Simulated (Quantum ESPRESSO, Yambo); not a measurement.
An input for Yambo 5.3.0 (MgO (Fm-3m)):

```
HF_and_locXC
gw0
dyson
ppa
em1d
rim_cut
RandQpts= 1000000
RandGvec= 1 RL
EXXRLvcs= 76 Ry
VXCRLvcs= 304 Ry
Chimod= "HARTREE"
% BndsRnXp
 1 | 84 |
%
NGsBlkXp= 15.5 Ry
% LongDrXp
 1 | 1 | 1 |
%
% GbndRnge
 1 | 84 |
%
DysSolver= "n"
ExtendOut
PPAPntXp= 27.21138 eV
% QPkrange
 1 | 8 | 6 | 12 |
%
GfnQPdb= "E < ./gw1/ndb.QP"
```

```sh
OMP_NUM_THREADS=1 mpirun -n 4 yambo -F gw2.in -J gw2,gw1_W -C gw2 > gw2.log
```

The stored states that it reads are on a 4×4×4 mesh. Symmetry: Fm-3m, No. 225, cubic system. Conventional cell: a = 4.194 Å, b = 4.194 Å, c = 4.194 Å, α = 90.00°, β = 90.00°, γ = 90.00°. Nearest to Mg lie 6 O at 2.10 Å. Nearest to O lie 6 Mg at 2.10 Å. Farther neighbours and most contacts between anions are not listed.

**Question.** Estimate wall time and host memory on 4 MPI ranks of Arm Neoverse V1, shared host.

It took 86 s; on shared hardware allow 43 s to 2.9 min. Peak host memory was 1.2 GiB.

The screening grows as filled bands × empty bands × pairs of k points, times the square of the screening basis for the matrix.

[Paths, hosts, dates, memory and timing lines, banners, echoed tables and standing remarks are left out of the program output.]

[Logs are printed without paths, hosts, clocks, repeated set-up lines and the standing remarks that a program may print on its own settings, such as how far it seeks lower states.]

[Runs of the session that timed out or met a known fault of the program may be left out.]

[Hosts, paths, dates, database ids (printed as entryN), source tags and the programs' standing remarks are cut or masked in the printed files.]

[This study's Quantum ESPRESSO runs used version 7.5.]
